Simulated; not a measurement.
# Charge state −1 of Sc_Zn in ZnS (F-43m)

Wanted: the geometry of Sc_Zn at charge −1 in ZnS (F-43m), and the states that it brings. We take a cell of 54 host atoms with 1 Zn taken out and 1 Sc put in.

Method: plane-wave PAW DFT, r2SCAN and PBEsol; relaxation and single points of a defect supercell at fixed charge in a uniform background.

This is a report of a sequence of runs, with most program output left out.

## Step 1: Starting point

The cell holds 54 atoms: 26 Zn, 27 S and 1 Sc. Its edges and angles: a = 11.435 Å, b = 11.435 Å, c = 11.435 Å, α = 60.0°, β = 60.0°, γ = 60.0°. It derives from ZnS (space group F-43m). Nearest the centre at fractional (0.667, 0.333, 0.667): Sc47 at 0.00 Å, S22 at 2.33 Å, S40 at 2.33 Å, S24 at 2.33 Å, S28 at 2.33 Å, Zn43 at 3.81 Å, Zn35 at 3.81 Å, Zn11 at 3.81 Å. The cell carries charge −1.

Screening for the image-charge correction: ε∞ = 6.09, ε0 = 9.21, computed on the host (DFPT, PBEsol, on the r2SCAN cell), and a cell off the functional's own equilibrium shifts the ionic part.

The cell's shortest repeat is 11.4 Å.

The total moment is held at 2 μB.

## Step 2: Geometry, r2SCAN

Each atom starts 0.05 Å or so off its site in a random direction: a symmetric start keeps its symmetry, and would miss off-centre moves and Jahn–Teller distortions. Forces are taken at one point at (¼, ¼, ¼). The cell holds 1 electron more than the neutral one, with a uniform background that keeps it neutral on the whole. The moment is locked at 2 μB to get this spin state; other moments, where tried, are runs of their own.

The input, qm1_M2.relax/input.yaml:

```yaml
crystal:
  lattice:
    - [0.0, 8.08548368, 8.08548368]
    - [8.08548368, 0.0, 8.08548368]
    - [8.08548368, 8.08548368, 0.0]
  atoms:
    - { symbol: Zn, position: [0.0, 0.0, 0.0] }
    - { symbol: S, position: [0.25, 0.25, 0.25] }
    - { symbol: Zn, position: [0.0, 0.0, 0.33333333] }
    - { symbol: S, position: [0.25, 0.25, 0.58333333] }
    - { symbol: Zn, position: [0.0, 0.0, 0.66666667] }
    - { symbol: S, position: [0.25, 0.25, 0.91666667] }
    - { symbol: Zn, position: [0.0, 0.33333333, 0.0] }
    - { symbol: S, position: [0.25, 0.58333333, 0.25] }
    - { symbol: Zn, position: [0.0, 0.33333333, 0.33333333] }
    - { symbol: S, position: [0.25, 0.58333333, 0.58333333] }
    - { symbol: Zn, position: [0.0, 0.33333333, 0.66666667] }
    - { symbol: S, position: [0.25, 0.58333333, 0.91666667] }
    - { symbol: Zn, position: [0.0, 0.66666667, 0.0] }
    - { symbol: S, position: [0.25, 0.91666667, 0.25] }
    - { symbol: Zn, position: [0.0, 0.66666667, 0.33333333] }
    - { symbol: S, position: [0.25, 0.91666667, 0.58333333] }
    - { symbol: Zn, position: [0.0, 0.66666667, 0.66666667] }
    - { symbol: S, position: [0.25, 0.91666667, 0.91666667] }
    - { symbol: Zn, position: [0.33333333, 0.0, 0.0] }
    - { symbol: S, position: [0.58333333, 0.25, 0.25] }
    - { symbol: Zn, position: [0.33333333, 0.0, 0.33333333] }
    - { symbol: S, position: [0.58333333, 0.25, 0.58333333] }
    - { symbol: Zn, position: [0.33333333, 0.0, 0.66666667] }
    - { symbol: S, position: [0.58333333, 0.25, 0.91666667] }
    - { symbol: Zn, position: [0.33333333, 0.33333333, 0.0] }
    - { symbol: S, position: [0.58333333, 0.58333333, 0.25] }
    - { symbol: Zn, position: [0.33333333, 0.33333333, 0.33333333] }
    - { symbol: S, position: [0.58333333, 0.58333333, 0.58333333] }
    - { symbol: Zn, position: [0.33333333, 0.33333333, 0.66666667] }
    - { symbol: S, position: [0.58333333, 0.58333333, 0.91666667] }
    - { symbol: Zn, position: [0.33333333, 0.66666667, 0.0] }
    - { symbol: S, position: [0.58333333, 0.91666667, 0.25] }
    - { symbol: Zn, position: [0.33333333, 0.66666667, 0.33333333] }
    - { symbol: S, position: [0.58333333, 0.91666667, 0.58333333] }
    - { symbol: Zn, position: [0.33333333, 0.66666667, 0.66666667] }
    - { symbol: S, position: [0.58333333, 0.91666667, 0.91666667] }
    - { symbol: Zn, position: [0.66666667, 0.0, 0.0] }
    - { symbol: S, position: [0.91666667, 0.25, 0.25] }
    - { symbol: Zn, position: [0.66666667, 0.0, 0.33333333] }
    - { symbol: S, position: [0.91666667, 0.25, 0.58333333] }
    - { symbol: Zn, position: [0.66666667, 0.0, 0.66666667] }
    - { symbol: S, position: [0.91666667, 0.25, 0.91666667] }
    - { symbol: Zn, position: [0.66666667, 0.33333333, 0.0] }
    - { symbol: S, position: [0.91666667, 0.58333333, 0.25] }
    - { symbol: Zn, position: [0.66666667, 0.33333333, 0.33333333] }
    - { symbol: S, position: [0.91666667, 0.58333333, 0.58333333] }
    - { symbol: Sc, position: [0.66666667, 0.33333333, 0.66666667], spin: 2.0 }
    - { symbol: S, position: [0.91666667, 0.58333333, 0.91666667] }
    - { symbol: Zn, position: [0.66666667, 0.66666667, 0.0] }
    - { symbol: S, position: [0.91666667, 0.91666667, 0.25] }
    - { symbol: Zn, position: [0.66666667, 0.66666667, 0.33333333] }
    - { symbol: S, position: [0.91666667, 0.91666667, 0.58333333] }
    - { symbol: Zn, position: [0.66666667, 0.66666667, 0.66666667] }
    - { symbol: S, position: [0.91666667, 0.91666667, 0.91666667] }
  host:
    repeats: [3, 3, 3]
    atoms:
      - { symbol: Zn, position: [0.0, 0.0, 0.0] }
      - { symbol: S, position: [0.75, 0.75, 0.75] }
total_charge: -1
basis:
  ecutwfc: 500
  xc_grid: 2
hamiltonian:
  xc: r2scan
  pseudopotentials: { kind: paw, paw: { folder: soft_1 } }
kpoints:
  mp_grid: { grid: [1, 1, 1], shift: [0.25, 0.25, 0.25] }
magnetization:
  spin_polarized: true
  initial_magnetization: 2
  spin_locking: { lock_magnetization: hard }
scf:
  occupations: { method: fixed }
  max_iter: 80
output:
  forces: true
  charged_corrections:
    epsilon: 6.09
    static_epsilon: 9.21
    defect_position: [0.666667, 0.333333, 0.666667]
relax:
  f_tol: 0.02
  max_steps: 80
  random_displacement: { amplitude: 0.05, seed: 8387 }
checkpoint:
  write: "../qm1_M2.relax.run"
  compress: false
  write_wavefunctions: true
  write_every: 100000
```

Launch:

```sh
> dft run input.yaml --threads 4 --pin off --max-ram 15073MiB --backend cpu --events-out ev --progress --plain --runs-dir out
```

It took 7.4 min on 4 threads of Arm Neoverse V2, shared host; peak memory 5 GiB; 29 min of CPU time.

Step by step:

```csv
step,energy less that of the first step (eV),largest force component (eV/Å)
1,0.0000,1.4839
2,-0.8805,0.4080
3,-1.0893,0.0787
4,-1.0910,0.0518
5,-1.0929,0.0085
```

The atoms that moved most (Å, from the sites as typed, ahead of the random displacement, the mean shift of all atoms taken out):

```csv
atom,dx,dy,dz,length
S22,-0.090,-0.093,-0.112,0.171
S40,-0.080,0.103,0.106,0.168
S28,0.082,-0.069,0.086,0.138
S24,0.044,0.045,-0.073,0.097
Sc47,-0.053,-0.021,0.021,0.061
Zn11,0.013,0.041,0.037,0.056
Zn29,0.019,-0.027,-0.038,0.050
Zn41,-0.025,0.014,-0.041,0.050
```

The largest force component ends at 0.0085 eV/Å, within the tolerance of 0.02 eV/Å. The energy fell by 1.09 eV, counted from the randomly displaced start.

Neighbours of Sc47 at the end:

```csv
atom,distance (Å)
S40,2.472
S22,2.474
S28,2.478
S24,2.483
Zn45,3.795
Zn9,3.801
Zn51,3.817
Zn5,3.821
Zn41,3.836
Zn35,3.857
Zn29,3.858
Zn43,3.867
Zn37,3.867
Zn11,3.867
Zn53,3.875
```

## Step 3: Single point

Defect states can disperse in a cell of this size, so the energy is taken again at a 2×2×2 shifted mesh, on the relaxed structure. This run also reports how far each state near the gap is spread, and the spin density at the nuclei.

The sampling is now a 2×2×2 shifted mesh.

The input, qm1_M2.point/input.yaml:

```yaml
crystal:
  checkpoint: "../qm1_M2.relax.run"
  host: checkpoint
total_charge: -1
basis:
  ecutwfc: 500
  xc_grid: 2
hamiltonian:
  xc: r2scan
  pseudopotentials: { kind: paw, paw: { folder: soft_1 } }
kpoints:
  mp_grid: { grid: [2, 2, 2], shift: [0.5, 0.5, 0.5] }
magnetization:
  spin_polarized: true
  initial_magnetization: 2
  spin_locking: { lock_magnetization: hard }
scf:
  occupations: { method: fermi_dirac, width: 0.01 }
  max_iter: 80
output:
  forces: true
  eigenvalues: true
  charged_corrections:
    epsilon: 6.09
    static_epsilon: 9.21
    defect_position: [0.666667, 0.333333, 0.666667]
  eigenstates: { localisation: true }
  populations: true
  efg: {}
  band_densities: [{ bands: [v1, v1] }, { bands: [c1, c1] }]
  write_density: true
  write_potential: true
  volumetric_format: npy
  elf: true
checkpoint:
  read: "../qm1_M2.relax.run"
  write: "../qm1_M2.point.run"
  compress: false
  write_wavefunctions: false
  write_every: 100000
```

Elapsed: 15 min, on 4 threads; peak memory 8.2 GiB.

Under r2SCAN at a 2×2×2 shifted mesh the largest force component on this structure is 0.13 eV/Å, so it isn't at rest in these settings.

From eigenstates.tsv, first k-point; energies on the run's zero. The participation number counts the atoms that a state is spread over, of 54; bands count from 0.

```csv
spin,band,energy (eV),occupation,participation,largest share on,share
down,236,4.969,1.00,35.1,S40,0.05
down,237,5.096,1.00,40.2,S22,0.06
down,238,5.161,1.00,41.3,S20,0.04
down,239,5.173,1.00,39.4,S4,0.04
down,240,5.548,1.00,41.8,S4,0.03
down,241,5.548,1.00,41.7,S4,0.03
down,242,8.826,0.00,51.5,Zn3,0.03
down,243,9.512,0.00,46.1,Sc47,0.03
down,244,9.709,0.00,40.0,Zn21,0.05
down,245,9.762,0.00,21.3,Sc47,0.18
down,246,9.781,0.00,30.4,Sc47,0.13
up,238,5.148,1.00,41.4,S20,0.04
up,239,5.153,1.00,40.2,S4,0.04
up,240,5.532,1.00,41.5,S34,0.03
up,241,5.538,1.00,41.7,S4,0.03
up,242,8.778,1.00,52.0,Zn3,0.03
up,243,9.016,1.00,2.7,Sc47,0.60
up,244,9.399,0.23,3.8,Sc47,0.50
up,245,9.441,0.01,34.4,Sc47,0.11
up,246,9.633,0.00,34.2,Sc47,0.11
up,247,9.669,0.00,16.1,Sc47,0.22
up,248,9.698,0.00,45.0,Sc47,0.06
```

Valence electrons by atom (Löwdin), nearest atoms first, with the excess over far atoms of the same element, which can also hold differences between inequivalent host sites (the log counts sites from 0):

```
atom  distance from the centre (Å)  electrons  excess
Sc47                          0.06     10.450       -
 S24                          2.42      7.003  -0.136
 S28                          2.48      7.004  -0.135
 S22                          2.50      7.007  -0.131
 S40                          2.51      7.005  -0.134
Zn43                          3.82     10.680  -0.003
Zn25                          3.83     10.685   0.001
Zn37                          3.83     10.685   0.002
```

The largest moments in the atoms' spheres: Sc47 0.60, Zn37 0.01, Zn11 0.01, Zn25 0.01, Zn53 0.01, Zn51 0.01 μB.

Isotropic hyperfine couplings from the contact spin densities (Fermi contact term with core polarisation, no dipolar part), the largest:

```csv
atom,isotope,distance from the centre (Å),contact spin density (e/Å³),A (MHz)
Sc47,45Sc,0.06,-0.360,-29.0
Zn11,67Zn,3.87,1.38,28.6
Zn53,67Zn,3.86,1.36,28.1
Zn37,67Zn,3.83,1.35,28.1
Zn29,67Zn,3.85,1.32,27.5
Zn25,67Zn,3.83,1.31,27.3
Zn51,67Zn,3.85,1.24,25.7
Zn41,67Zn,3.85,1.23,25.5
Zn9,67Zn,3.86,1.12,23.2
S4,33S,5.86,0.647,16.5
```

Spin density in the ac plane at fractional y = 0.333, through the centre, with atoms of Zn and Sc within 0.45 Å of it.

Values in e/Å³, 13 rows by 16 columns, each cell a mean:
```
0.00 0.00 0.00 0.00 0.00 0.00 0.00 0.00 0.00 0.00 0.00 0.00 0.00 0.00 0.00 0.00
0.00 0.00 0.00 0.00 0.00 0.00 0.00 0.00 0.00 0.00 0.00 0.00 0.00 0.00 0.00 0.00
0.00 0.00 0.00 0.00 0.00 0.00 0.00 0.00 0.01 0.02 0.01 0.00 0.00 0.00 0.00 0.00
0.00 0.00 0.00 0.00 0.00 0.00 0.00 0.00 0.01 0.04 0.12 0.05 0.01 0.00 0.00 0.00
0.00 0.00 0.00 0.00 0.00 0.00 0.00 0.00 0.01 0.05 0.24 0.20 0.03 0.00 0.00 0.00
0.00 0.00 0.00 0.00 0.00 0.00 0.01 0.00 0.00 0.01 0.01 0.05 0.03 0.00 0.00 0.00
0.00 0.00 0.00 0.00 0.00 0.00 0.00 0.00 0.00 0.00 0.00 0.01 0.01 0.01 0.00 0.00
0.00 0.00 0.00 0.00 0.00 0.00 0.00 0.00 0.00 0.00 0.00 0.00 0.00 0.00 0.00 0.00
0.00 0.00 0.00 0.00 0.00 0.00 0.00 0.00 0.00 0.00 0.00 0.00 0.00 0.00 0.00 0.00
0.00 0.00 0.00 0.00 0.00 0.00 0.00 0.00 0.00 0.00 0.00 0.00 0.00 0.00 0.00 0.00
0.00 0.00 0.00 0.00 0.00 0.00 0.00 0.00 0.00 0.00 0.00 0.00 0.00 0.00 0.00 0.00
0.00 0.00 0.00 0.00 0.00 0.00 0.00 0.00 0.00 0.00 0.00 0.00 0.00 0.00 0.00 0.00
0.00 0.00 0.00 0.00 0.00 0.00 0.01 0.00 0.00 0.00 0.00 0.00 0.00 0.00 0.00 0.00
```
Columns run along a (11.4 Å), rows up along c (11.4 Å). Atoms in or near the plane, at fractional coordinates: Zn at (0.00, 0.00), Zn at (0.00, 0.33), Zn at (0.00, 0.67), Zn at (0.33, 0.00), Zn at (0.33, 0.33), Zn at (0.33, 0.67), Zn at (0.67, 0.00), Zn at (0.67, 0.33), Sc at (0.67, 0.66).

ELF in the ac plane at fractional y = 0.333, through the centre, with atoms of Zn and Sc within 0.45 Å of it. It is the smooth field of the valence electrons, not physical close to the nuclei.

Ten even steps from '_' (0.00) to '@' (0.84), each cell a mean:
```
____..::**%%%%##--..______..==%%%%%%**::________::++%%%%%%++::__
......::##@@@@@@%%++::......--%%@@@@@@##--......::++@@@@@@@@**::
--....::**@@@@@@@@@@++::....--##@@@@@@@@##==::..::==%%@@@@@@@@##
++::....--##@@@@@@@@##==....::++%%@@@@@@@@**--....::**%%@@@@@@%%
++::______--++######**==..____..==********++::..____::++########
::....______..::::::::::..__________..::::..__________..::::::::
__................____..........____::**##++==..__............__
____..::==++==::..______....::====::::##**::****::::++==--::..__
______::**%%%%**--..______..--##%%##==--**====##==::##%%##++::__
......::**@@@@@@%%++::......==%%@@@@@@++::==####--::%%@@@@@@##--
==::..::**@@@@@@@@@@++::..::==%%@@@@@@@@**....::..::##@@@@@@@@##
**--....--##@@@@@@@@##==....::**%%@@@@@@%%++..____..++%%@@@@@@%%
**--..____::++##%%##**==..____::++########++--______::==**##%%##
::::..______..::::::::::..______..::::::::::::..______..::::::::
..................____..................____..................__
____..::==++==::..________..::==++--::..______..::==++++--..____
____..::**%%%%##--..______..--##%%%%++::________::++%%%%%%++::__
......::**@@@@@@%%++::......--%%@@@@@@##--......::++@@@@@@@@**::
--....::**@@@@@@@@@@++::....--##@@@@@@@@%%==::....==%%@@@@@@@@##
++::....--##@@@@@@@@##==......==%%@@@@@@@@**--....::**%%@@@@@@%%
++::______--++######**==..____..==**##%%##**--..____::==**######
::..________..::::::::::..______..::::::::::::..______..::::::::
..................____..................____................____
____..::==++==::..______....--++++==::..______..::--++==--..____
```
Columns run along a (11.4 Å), rows up along c (11.4 Å). Atoms in or near the plane, at fractional coordinates: Zn at (0.00, 0.00), Zn at (0.00, 0.33), Zn at (0.00, 0.67), Zn at (0.33, 0.00), Zn at (0.33, 0.33), Zn at (0.33, 0.67), Zn at (0.67, 0.00), Zn at (0.67, 0.33), Sc at (0.67, 0.66).

[end of part 1 of 2]

[Logs are printed without paths, hosts, clocks, repeated set-up lines and the standing remarks that a program may print on its own settings, such as how far it seeks lower states.]

[Hosts, paths, dates, database ids (printed as entryN), source tags and the programs' standing remarks are cut or masked in the printed files.]

[A defect's name tells the site on which it was built; relaxed atoms can leave that site.]

[For some hosts the program warned that the k-mesh of the response run may be too coarse for force constants and the static dielectric constant; such warnings are not shown here.]
